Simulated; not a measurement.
**Bands by layer and vacuum level of monolayer Gd2CCl2**

How far below the vacuum do the levels of monolayer Gd2CCl2 lie, and where along the normal do they sit?

Main program and level: unnamed code; DFT, PBEsol+U, plane-wave PAW, default files, scalar-relativistic, in the first sound run; inputs show where later runs differ.

## (1) The starting structure

It takes space group P-3m1 (No. 164, trigonal). The conventional cell has a = 3.763 Å, b = 3.763 Å, c = 9.459 Å, α = 90.00°, β = 90.00°, γ = 120.00°. Gd has 3 C at 2.57 Å and 3 Cl at 2.81 Å nearest. Nearest to Cl lie 3 Gd at 2.81 Å. Nearest to C lie 6 Gd at 2.57 Å. Farther neighbours and most contacts between anions are not listed.

Coordinates:

```cif
data_structure
_symmetry_space_group_name_H-M 'P-3m1'
_symmetry_Int_Tables_number 164
_cell_length_a 3.7633
_cell_length_b 3.7633
_cell_length_c 9.4593
_cell_angle_alpha 90.000
_cell_angle_beta 90.000
_cell_angle_gamma 120.000
_cell_volume 116.02
loop_
_atom_site_label
_atom_site_type_symbol
_atom_site_symmetry_multiplicity
_atom_site_Wyckoff_symbol
_atom_site_fract_x
_atom_site_fract_y
_atom_site_fract_z
_atom_site_occupancy
Gd1 Gd 2 d 0.66667 0.33333 0.64525 1
Cl1 Cl 2 d 0.66667 0.33333 0.16570 1
C1 C 1 b 0.00000 0.00000 0.50000 1
```

## (2) The crystal that the slab is cut from

The crystal itself, as given and without relaxation, is the reference for what the surface changes.

input.yaml

```yaml
crystal:
  lattice:
    - [3.7633, 0.0, 0.0]
    - [-1.88165, 3.2591134021, 0.0]
    - [0.0, 0.0, 9.4593]
  atoms:
    - { symbol: Gd, position: [0.6666666667, 0.3333333333, 0.64525], spin: 7.0 }
    - { symbol: Gd, position: [0.3333333333, 0.6666666667, 0.35475], spin: 7.0 }
    - { symbol: Cl, position: [0.6666666667, 0.3333333333, 0.1657] }
    - { symbol: Cl, position: [0.3333333333, 0.6666666667, 0.8343] }
    - { symbol: C, position: [0.0, 0.0, 0.5] }
magnetization:
  spin_polarized: true
kpoints:
  mp_grid: { grid: [6, 6, 4] }
scf:
  occupations: { method: fermi_dirac, width: 0.02 }
  n_extra_bands: 4
hamiltonian:
  xc: pbesol
  pseudopotentials: { kind: paw }
  hubbard: [{ species: Gd, l: f, u_eff: 6 }]
output:
  forces: true
  stress: true
```

The run is started by

```
$ dft run input.yaml --threads 4 --pin off --max-ram 12288MiB --backend cpu --events-out ev --progress --plain --runs-dir out
```

Numbers of over 12 decimals in the logs are rounded to 6 here.

Log:

```text
Error: inconsistent input (scf.n_extra_bands): n_bands = 31 cannot host the net starting moment |Σ_I m_I| = 14.0000 μB: with N_el = 54 the majority spin channel must hold (N_el + |M|)/2 = 34.0000 electrons at no more than one per band — at least 34 bands (31 bands cap the reachable moment at 2·n_bands − N_el = 8.0000 μB); raise scf.n_extra_bands until at least 34 bands are solved (omitted, it auto-derives to 41) or lower the seeds (crystal.atoms[].spin / magnetization.per_species / magnetization.initial_magnetization)
```

Wall time 0.18 s (4 threads of Intel Xeon Platinum 8488C (Sapphire Rapids), shared host); peak memory 0.11 GiB.

The run ended with an error.

The program's message: “Error: inconsistent input (scf.n_extra_bands): n_bands = 31 cannot host the net starting moment |Σ_I m_I| = 14.0000 μB: with N_el = 54 the majority spin channel must hold (N_el + |M|)/2 = 34.0000 elec …”

## (3) Relaxing the atoms

System of this step: Gd2CCl2. The cell holds 5 atoms: 2 Cl, 2 Gd and 1 C. Its edges and angles: a = 3.763 Å, b = 3.763 Å, c = 21.324 Å, α = 90.0°, β = 90.0°, γ = 120.0°. It derives from Gd2CCl2. How the cell was made: sheets cut from a layered crystal; 1 sheet. Regions: L1, 1 atom (1 Cl); L2, 1 atom (1 Gd); L3, 1 atom (1 C); in, 1 atom (1 Gd); rest, 1 atom (1 Cl). Vacuum lies along c.

Levels and vacuum steps follow bond lengths, so the atoms are relaxed first. A dispersion term is on.

input.yaml

```yaml
crystal:
  lattice:
    - [3.7633, 0.0, 0.0]
    - [-1.88165, 3.259113402, 0.0]
    - [0.0, 0.0, 21.32448798]
  atoms:
    - { symbol: Cl, position: [0.333333333, 0.666666667, 0.648291673] }
    - { symbol: Gd, position: [0.666666667, 0.333333333, 0.564431246], spin: 7.0 }
    - { symbol: C, position: [0.0, 0.0, 0.5] }
    - { symbol: Gd, position: [0.333333333, 0.666666667, 0.435568754], spin: 7.0 }
    - { symbol: Cl, position: [0.666666667, 0.333333333, 0.351708327] }
magnetization:
  spin_polarized: true
kpoints:
  mp_grid: { grid: [6, 6, 1] }
scf:
  occupations: { method: fermi_dirac, width: 0.02 }
  n_extra_bands: 8
hamiltonian:
  xc: pbesol
  pseudopotentials: { kind: paw }
  dispersion: d3bj
  hubbard: [{ species: Gd, l: f, u_eff: 6 }]
output:
  forces: true
  write_potential: true
  volumetric_format: []
relax:
  f_tol: 0.03
  max_steps: 45
  cell: { fix: [c, alpha, beta] }
```

Log:

```text
Warning: the band count 35 (scf.n_extra_bands) hosts the net moment |M| = 14.0000 μB (N_el = 54) but caps the reachable moment at 2·n_bands − N_el = 16.0000 μB, below the 41 bands that the automatic rule leaves for it — a moment growing past the seed, or the majority channel's smearing tail, pins there with fewer empty majority states than that count leaves; raise or omit scf.n_extra_bands unless the cap is intended
Cl: projections on atomic orbitals take those of the free atom [Ne] 3s2 3p5, of charge +0.00 (hamiltonian.pseudopotentials.projection_atoms); the dataset's partial waves leave at most 2.1e-7 of an orbital's norm unspanned inside its sphere
Gd: projections on atomic orbitals take those of the free atom [Kr 4d10] 4f7 5s2 5p6 5d1 6s2, of charge +0.00 (hamiltonian.pseudopotentials.projection_atoms); the dataset's partial waves leave at most 2.5e-4 of an orbital's norm unspanned inside its sphere
C: projections on atomic orbitals take those of the free atom [He] 2s2 2p2, of charge +0.00 (hamiltonian.pseudopotentials.projection_atoms); the dataset's partial waves leave at most 3.7e-9 of an orbital's norm unspanned inside its sphere
[...]
Crystal: 5 atoms, lattice volume = 261.545 Å³
Basis set: ecut = 420 eV, 5159 PW (Γ), exchange–correlation on 54×54×288 points (8 copies of the dense FFT grid, shifted against one another)
Bands: 35, of which v1, the nominal top of the filled ones, is band 27 counted from 1 (26 counted from 0)
Symmetry: 12 space group operations
[...]
k-points: 7 of 36
[...]
Starting moments: Σ|m| = 14 μB on 2 of 5 sites
[...]
SCF iter   1: F=—  HF=-20834.234071 eV  |F-HF|=—  |Δ(HF+E_count)|=         —  Δρ=4.23e-2 (↑2.60e-2 ↓4.23e-2)  dr2=2.12e1  dr2_m=7.19e-1  M=14.000 μB ∫|m|=14.295 μB  β_m=0.30  ethr=3.10e-3  ⟨swp⟩=7.4  Hψ=2397  notcnv=0
[...]
spin=Collinear: Resta preconditioning applied to the charge; magnetization (m = ρ↑ − ρ↓) channel mixes plain (no charge-response kernel on spin).
SCF iter   2: F=—  HF=-20831.738174 eV  |F-HF|=—  |Δ(HF+E_count)|=    2.50e0  Δρ=2.18e-2 (↑1.13e-2 ↓2.18e-2)  dr2=2.00e0  dr2_m=4.69e-1  M=14.000 μB ∫|m|=14.355 μB  β_m=0.38  ethr=3.10e-3  ⟨swp⟩=4.2  Hψ=1344  notcnv=0  defer=7
[...]
SCF iter  11: F=-20832.415538 eV  HF=-20832.415538 eV  |F-HF|=9.42e-9  |Δ(HF+E_count)|=   4.62e-8  Δρ=1.88e-6 (↑1.88e-6 ↓1.40e-6)  dr2=2.35e-8  dr2_m=3.32e-9  M=14.000 μB ∫|m|=14.438 μB  ethr=1.57e-10  ⟨swp⟩=8.6  Hψ=3918  notcnv=0
SCF 1 converged in 11 iterations: F = -20832.415538 eV  dr2 = 2.35e-8
[...]
relax step   1: F+E_penalty+E_count = -20832.41553821 eV  Δ(F+E_penalty+E_count) = +0.000e0 eV  max|allowed force component| = 4.462e-1 eV/Å  Δτ_max = 0.0000 Å  P = -1.738 GPa  Ω = 261.545 Å³  fix = [c, alpha, beta]  reactions: c -1.592 GPa  (11 SCF iters, dr2 threshold 1.00e-7 eV, accepted)
Crystal: 5 atoms, lattice volume = 249.309 Å³
Basis set: ecut = 420 eV, 4883 PW (Γ), exchange–correlation on 54×54×288 points (8 copies of the dense FFT grid, shifted against one another)
[...]
Starting moments: Σ|m| = 14 μB on 2 of 5 sites; this step starts from the density that it was given
[...]
iter 1 solved again at ethr=1.16e-3 eV; its pass at ethr=3.10e-3 eV (dr2=6.24e-1 eV) is discarded
[...]
SCF iter   8: F=-20832.244981 eV  HF=-20832.244981 eV  |F-HF|=1.73e-8  |Δ(HF+E_count)|=   5.73e-7  Δρ=1.22e-5 (↑1.22e-5 ↓8.91e-6)  dr2=2.98e-7  dr2_m=2.18e-7  M=14.000 μB ∫|m|=14.428 μB  ethr=9.26e-10  ⟨swp⟩=10.3  Hψ=4486  notcnv=0
SCF 2 converged in 8 iterations: F = -20832.244981 eV  dr2 = 2.98e-7
[...]
relax step   2: F+E_penalty+E_count = -20832.24498120 eV  Δ(F+E_penalty+E_count) = +1.706e-1 eV  max|allowed force component| = 1.805e0 eV/Å  Δτ_max = 0.1923 Å  P = +2.572 GPa  Ω = 249.309 Å³  energy of the carried Pulay correction = +2.024e-3 eV  fix = [c, alpha, beta]  (8 SCF iters, dr2 threshold 5.00e-7 eV, rejected (line search))
Crystal: 5 atoms, lattice volume = 249.466 Å³
[...]
SCF iter  13: F=-20832.488409 eV  HF=-20832.488409 eV  |F-HF|=1.46e-11  |Δ(HF+E_count)|=  1.46e-11  Δρ=2.11e-8 (↑2.11e-8 ↓1.17e-8)  dr2=2.25e-12  dr2_m=2.85e-13  M=14.000 μB ∫|m|=14.435 μB  ethr=1.00e-12  ⟨swp⟩=6.6  Hψ=2898  notcnv=0
SCF 3 converged in 13 iterations: F = -20832.488409 eV  dr2 = 2.25e-12
relax step   3: F+E_penalty+E_count = -20832.48840902 eV  Δ(F+E_penalty+E_count) = -7.287e-2 eV  max|allowed force component| = 2.965e-1 eV/Å  Δτ_max = 0.0266 Å  P = +0.037 GPa  Ω = 249.466 Å³  energy of the carried Pulay correction = +1.998e-3 eV  fix = [c, alpha, beta]  reactions: c -0.446 GPa  (13 SCF iters, accepted)
[...]
relax step   4: F+E_penalty+E_count = -20832.49509559 eV  Δ(F+E_penalty+E_count) = -6.687e-3 eV  max|allowed force component| = 5.092e-2 eV/Å  Δτ_max = 0.0356 Å  P = +0.044 GPa  Ω = 252.617 Å³  energy of the carried Pulay correction = +1.468e-3 eV  fix = [c, alpha, beta]  reactions: c +0.170 GPa  (7 SCF iters, dr2 threshold 5.00e-7 eV, accepted)
[...]
relax step   5: F+E_penalty+E_count = -20832.49569493 eV  Δ(F+E_penalty+E_count) = -5.993e-4 eV  max|allowed force component| = 2.725e-3 eV/Å  Δτ_max = 0.0100 Å  P = -0.007 GPa  Ω = 252.124 Å³  energy of the carried Pulay correction = +1.550e-3 eV  fix = [c, alpha, beta]  reactions: c -0.008 GPa  (7 SCF iters, dr2 threshold 1.62e-7 eV, accepted)
Basis set: ecut = 420 eV, 4955 PW (Γ), exchange–correlation on 50×50×288 points (8 copies of the dense FFT grid, shifted against one another)
[...]
SCF iter   6: F=-20832.494380 eV  HF=-20832.494380 eV  |F-HF|=7.28e-12  |Δ(HF+E_count)|=  1.13e-10  Δρ=5.38e-8 (↑5.19e-8 ↓5.38e-8)  dr2=1.20e-11  dr2_m=1.60e-12  M=14.000 μB ∫|m|=14.432 μB  ethr=1.00e-12  ⟨swp⟩=5.6  Hψ=2924  notcnv=0
SCF 6 converged in 6 iterations: F = -20832.494380 eV  dr2 = 1.20e-11
relax step   6: F+E_penalty+E_count = -20832.49438026 eV  Δ(F+E_penalty+E_count) = +1.315e-3 eV  max|allowed force component| = 2.846e-3 eV/Å  Δτ_max = 0.0000 Å  P = -0.015 GPa  Ω = 252.124 Å³  fix = [c, alpha, beta]  reactions: c -0.012 GPa  stress off target by 1.56e-2 GPa on what of the cell is left free  SCF on the basis re-selected at this cell (its energy is not comparable with the rows above)  (6 SCF iters)
basis re-selected at this cell: Δ(F+E_penalty+E_count) = +1.315e-3 eV, ΔP = -0.007 GPa vs the last step (what re-selecting the basis moved, of the pressure what is left beyond the Pulay correction that the steps carried, after the strain that the cell walked since its last selection, with what the two solves' SCF thresholds leave and, on support functions, any second-order correction that the steps lacked; it is no measure of the basis error at this ecutwfc). The dense FFT grid was sized anew with the basis: this SCF ran on 25×25×144 points, the steps before it on 27×27×144, so part of this shift can come from that change (see relax.cell in the input reference). [rest of the remark cut]
WARN: The output density's exchange-correlation potential varies sharply where the density is thin. Do not read a vacuum level from v_tot or v_xc, or from such a field of the output density. On a cell that repeats whose density bears no net charge and no dipole along the vacuum's axis use v_es (v_loc + v_h of the components); under efield.dipole_correction with no amplitude use v_es + v_field, which holds any externa [...]
SCF converged after 6 iterations
Magnetization: 14.0000 μB (34.0000 up, 20.0000 down)
Absolute magnetization: 14.4322 μB (∫|ρ↑−ρ↓|, with the PAW one-centre terms)
[...]
Per-site moments (μB) at R_I (Å): [(-0.021971, 1.137114), (6.936002, 1.044504), (-0.157903, 1.044504), (6.936002, 1.044504), (-0.021971, 1.137114)]
Free energy (F): -20832.494380 eV
[...]
Internal energy: -20832.494376 eV  (E = F + TS)
E sigma→0 (E₀):  -20832.494378 eV
Entropy (-TS):   -0.000005 eV (-0.001 meV/atom)
Fermi energy:    0.822941 eV
[...]
--- Forces (eV/Å), atoms counted from 1 ---
  atom   1  Cl    -0.00000000     0.00000000     0.00036845
  atom   2  Gd     0.00000000    -0.00000000    -0.00284624
  atom   3  C      0.00000000     0.00000000     0.00000000
  atom   4  Gd    -0.00000000     0.00000000     0.00284624
  atom   5  Cl     0.00000000    -0.00000000    -0.00036845
  max |Σ_I F_I| component: 1.85e-17 eV/Å
--- Stress (GPa, compression-positive) ---
       -0.015575       0.000000       0.000000
        0.000000      -0.015575      -0.000000
        0.000000      -0.000000      -0.012356
  P = ⅓ Tr σ = -0.0145 GPa (-0.145 kbar)
--- Band table (eV; the first three rows and the last of 14) ---
  k-point 0 ↑: bands = [... 23 lower, -5.8651, -5.8600, -3.8220, -2.9336, -2.3905, -2.3905, -2.2070, -2.2070, ... 4 higher]
  k-point 1 ↑: bands = [... 23 lower, -5.8764, -5.8486, -3.5308, -3.2455, -2.7675, -2.5004, -2.4046, -2.2944, ... 4 higher]
  k-point 2 ↑: bands = [... 23 lower, -5.8803, -5.7951, -3.6146, -3.4862, -3.2477, -3.0006, -2.5437, -2.4639, ... 4 higher]
  k-point 6 ↓: bands = [... 23 lower, 5.0337, 5.0740, 5.0740, 5.1862, 5.2445, 5.2445, 5.3224, 5.3224, ... 4 higher]
Occupation matrices written to <dir>
--- The result so far, ahead of a search for a lower minimum behind the relaxation; the run's own can be another ---
--- Relaxed structure (5 steps of the walk, 4 accepted, 1 SCFs on fresh bases) ---
  F+E_penalty+E_count = -20832.49438026 eV   max|allowed force component| = 2.846e-3 eV/Å   (the final SCF, on the basis selected at the relaxed cell)
  cell:  # Å, volume = 252.1236 Å³
    - [3.694895, 0.0, 0]
    - [-1.847448, 3.199873, 0]
    - [0, 0, 21.32448798]
  atoms:
    - { symbol: Cl, position: [0.333333, 0.666667, 0.645847] }
    - { symbol: Gd, position: [0.666667, 0.333333, 0.563972] }
    - { symbol: C, position: [0, 0, 0.500000] }
    - { symbol: Gd, position: [0.333333, 0.666667, 0.436028] }
    - { symbol: Cl, position: [0.666667, 0.333333, 0.354153] }
--- Search for a lower minimum behind the relaxation: the rows below count on from the relaxation's ---
SCF iter   1: F=—  HF=-20834.641654 eV  |F-HF|=—  |Δ(HF+E_count)|=         —  Δρ=4.33e-2 (↑2.69e-2 ↓4.33e-2)  dr2=2.23e1  dr2_m=6.94e-1  M=14.000 μB ∫|m|=14.303 μB  β_m=0.30  ethr=3.10e-3  ⟨swp⟩=7.9  Hψ=2564  notcnv=0
[...]
SCF iter  11: F=-20832.494380 eV  HF=-20832.494380 eV  |F-HF|=1.55e-8  |Δ(HF+E_count)|=   4.77e-8  Δρ=1.89e-6 (↑1.89e-6 ↓1.47e-6)  dr2=2.87e-8  dr2_m=2.33e-9  M=14.000 μB ∫|m|=14.432 μB  ethr=1.65e-10  ⟨swp⟩=1.3  Hψ=1469  notcnv=0
SCF 1 converged in 11 iterations: F = -20832.494380 eV  dr2 = 2.87e-8
a single-point calculation of the run's input, under the relaxation's own `scf.mixing.negative_modes` where the relaxation goes by `scf.lower_state_search: light` itself or types `scf.max_iter`, was made at the relaxed geometry, from the atoms, in 11 SCF iterations in all. It converged +0.0 meV from the relaxation's final energy, with moments (-0.02, 6.94, -0.16, 6.94, -0.02 Bohr magnetons, atom by atom), which does not count as lower, and the relaxation's result stands. No further magnetic order was relaxed to its end, and one can end lower (see `relax.adjacent_minimum`).
SCF converged after 6 iterations
Magnetization: 14.0000 μB (34.0000 up, 20.0000 down)
Absolute magnetization: 14.4322 μB (∫|ρ↑−ρ↓|, with the PAW one-centre terms)
[...]
Per-site moments (μB) at R_I (Å): [(-0.021971, 1.137114), (6.936002, 1.044504), (-0.157903, 1.044504), (6.936002, 1.044504), (-0.021971, 1.137114)]
Free energy (F): -20832.494380 eV
[...]
Internal energy: -20832.494376 eV  (E = F + TS)
E sigma→0 (E₀):  -20832.494378 eV
Entropy (-TS):   -0.000005 eV (-0.001 meV/atom)
Fermi energy:    0.822941 eV
[...]
--- Forces (eV/Å), atoms counted from 1 ---
  atom   1  Cl    -0.00000000     0.00000000     0.00036845
  atom   2  Gd     0.00000000    -0.00000000    -0.00284624
  atom   3  C      0.00000000     0.00000000     0.00000000
  atom   4  Gd    -0.00000000     0.00000000     0.00284624
  atom   5  Cl     0.00000000    -0.00000000    -0.00036845
  max |Σ_I F_I| component: 1.85e-17 eV/Å
--- Stress (GPa, compression-positive) ---
       -0.015575       0.000000       0.000000
        0.000000      -0.015575      -0.000000
        0.000000      -0.000000      -0.012356
  P = ⅓ Tr σ = -0.0145 GPa (-0.145 kbar)
--- Band table (eV; the first three rows and the last of 14) ---
  k-point 0 ↑: bands = [... 23 lower, -5.8651, -5.8600, -3.8220, -2.9336, -2.3905, -2.3905, -2.2070, -2.2070, ... 4 higher]
  k-point 1 ↑: bands = [... 23 lower, -5.8764, -5.8486, -3.5308, -3.2455, -2.7675, -2.5004, -2.4046, -2.2944, ... 4 higher]
  k-point 2 ↑: bands = [... 23 lower, -5.8803, -5.7951, -3.6146, -3.4862, -3.2477, -3.0006, -2.5437, -2.4639, ... 4 higher]
  k-point 6 ↓: bands = [... 23 lower, 5.0337, 5.0740, 5.0740, 5.1862, 5.2445, 5.2445, 5.3224, 5.3224, ... 4 higher]
--- Relaxed structure (5 steps of the walk, 4 accepted, 1 SCFs on fresh bases) ---
[...]
cell:  # Å, volume = 252.1236 Å³
    - [3.694895, 0.0, 0]
    - [-1.847448, 3.199873, 0]
    - [0, 0, 21.32448798]
  atoms:
    - { symbol: Cl, position: [0.333333, 0.666667, 0.645847] }
    - { symbol: Gd, position: [0.666667, 0.333333, 0.563972] }
    - { symbol: C, position: [0, 0, 0.500000] }
    - { symbol: Gd, position: [0.333333, 0.666667, 0.436028] }
    - { symbol: Cl, position: [0.666667, 0.333333, 0.354153] }
```

The job ended after 17 s (4 threads; peak memory 0.83 GiB).

The steps of the relaxation:

```tsv
step	energy less that of the first step (eV)	largest force component (eV/Å)	pressure (GPa)	volume (Å³)
1	0.0000	0.4462	-1.74	261.55
2	0.1706	1.8048	2.57	249.31
3	-0.0729	0.2965	0.04	249.47
4	-0.0796	0.0509	0.04	252.62
5	-0.0802	0.0027	-0.01	252.12
6*	-0.0788	0.0028	-0.01	252.12
6*	-0.0788	0.0028	-0.01	252.12
```

Relaxation steps marked * repeat the geometry before them on a plane-wave basis chosen anew for their cell, so energy and pressure can jump there. Relaxation step 2 was tried and not accepted.

The run keeps the 12 symmetry operations that it works with, so distortions that break them were not tested.

```tsv
cell as run	before	after	change
a (Å)	3.763	3.695	-1.8 %
b (Å)	3.763	3.695	-1.8 %
```

The atoms that moved most (Å, along periodic axes as changes of fractional coordinates times the final cell, across vacuum about the mean position):

```tsv
atom	dx	dy	dz	length
Cl1	0.000	0.000	-0.052	0.052
Cl5	0.000	0.000	0.052	0.052
Gd2	0.000	0.000	-0.010	0.010
Gd4	0.000	0.000	0.010	0.010
```

Final coordinates:

```cif
data_structure
_symmetry_space_group_name_H-M 'P 1'
_symmetry_Int_Tables_number 1
_cell_length_a 3.6949
_cell_length_b 3.6949
_cell_length_c 21.3245
_cell_angle_alpha 90.000
_cell_angle_beta 90.000
_cell_angle_gamma 120.000
_cell_volume 252.12
loop_
_atom_site_label
_atom_site_type_symbol
_atom_site_fract_x
_atom_site_fract_y
_atom_site_fract_z
_atom_site_occupancy
Cl1 Cl 0.33333 0.66667 0.64585 1
Gd2 Gd 0.66667 0.33333 0.56397 1
C3 C 0.00000 0.00000 0.50000 1
Gd4 Gd 0.33333 0.66667 0.43603 1
Cl5 Cl 0.66667 0.33333 0.35415 1
```

This step gave:

```
free energy            : -20832.4944 eV
Fermi energy           : 0.8229 eV
gap by band count      : 0.3711 eV
magnetization          : 14.00 μB
absolute magnetization : 14.43 μB
site moments           : -0.02197, 6.936, -0.1579, 6.936, -0.02197 μB
symmetry operations    : 12
pressure               : -0.01450 GPa
```

The relaxation ends with a largest force component of 0.0028 eV/Å.

(Continued in part 2 of 5.)

[Logs are printed without paths, hosts, clocks, repeated set-up lines and the standing remarks that a program may print on its own settings, such as how far it seeks lower states.]

[Hosts, paths, dates, database ids (printed as entryN), source tags and the programs' standing remarks are cut or masked in the printed files.]

[Maps of the electrostatic potential energy from the program leave out the sawtooth potential of an applied field or a dipole correction, so their vacuum need not be flat; work functions include it.]
